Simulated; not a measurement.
In doubt: masses and optical values from hybrid runs of this build are listed as unsure, which bears on the screening that GW takes from such a start.

TiO2 (Rutile), computed twice by G0W0.

Symmetry: P4_2/mnm, No. 136, tetragonal system. Conventional cell: a = 4.592 Å, b = 4.592 Å, c = 2.957 Å, α = 90.00°, β = 90.00°, γ = 90.00°. Nearest to Ti lie 6 O at 1.95 to 1.98 Å. O has 3 Ti at 1.95 to 1.98 Å nearest. Farther neighbours and most contacts between anions are not listed.

```yaml
crystal:
  lattice:
    - [4.59220, 0.00000, 0.00000]
    - [0.00000, 4.59220, 0.00000]
    - [0.00000, 0.00000, 2.95740]
  atoms:
    - { symbol: Ti, position: [0.00000, 0.00000, 0.00000] }
    - { symbol: Ti, position: [0.50000, 0.50000, 0.50000] }
    - { symbol: O, position: [0.30496, 0.30496, 0.00000] }
    - { symbol: O, position: [0.19504, 0.80496, 0.50000] }
    - { symbol: O, position: [0.69504, 0.69504, 0.00000] }
    - { symbol: O, position: [0.80496, 0.19504, 0.50000] }
```

The cell and positions come from the Crystallography Open Database and are kept as given unless a step says otherwise. PAW set soft_2, made with PBE.

The first (start HSE06, 4×4×6 mesh, 493 empty bands, screening to 230 eV; 1 × NVIDIA H100 80GB HBM3 (shared by 6 runs) with 2 threads of AMD EPYC 7R13 (Zen 3), shared host) gave, on its mesh: starting gap 3.40 eV, G0W0 gap 3.67 eV, RPA ε∞ (mean) 5.21, 1.9 min.

Q: The second changes start from HSE06 to PBE0. What does it give?

It gave: starting gap 4.16 eV, G0W0 gap 3.94 eV, RPA ε∞ (mean) 4.80, 76 s. The G0W0 gap moves by +0.28 eV, +0.76 eV from the start and −0.48 eV from the correction.

Limits: not at the basis limit.

[Paths, hosts, dates, memory and timing lines, banners, echoed tables and standing remarks are left out of the program output.]

[Logs are printed without paths, hosts, clocks, repeated set-up lines and the standing remarks that a program may print on its own settings, such as how far it seeks lower states.]

[Runs of the session that timed out or met a known fault of the program may be left out.]

[Cells called generated may have been cut or substituted from an entry of the Crystallography Open Database or the Materials Project.]

[Hosts, paths, dates, database ids (printed as entryN), source tags and the programs' standing remarks are cut or masked in the printed files.]
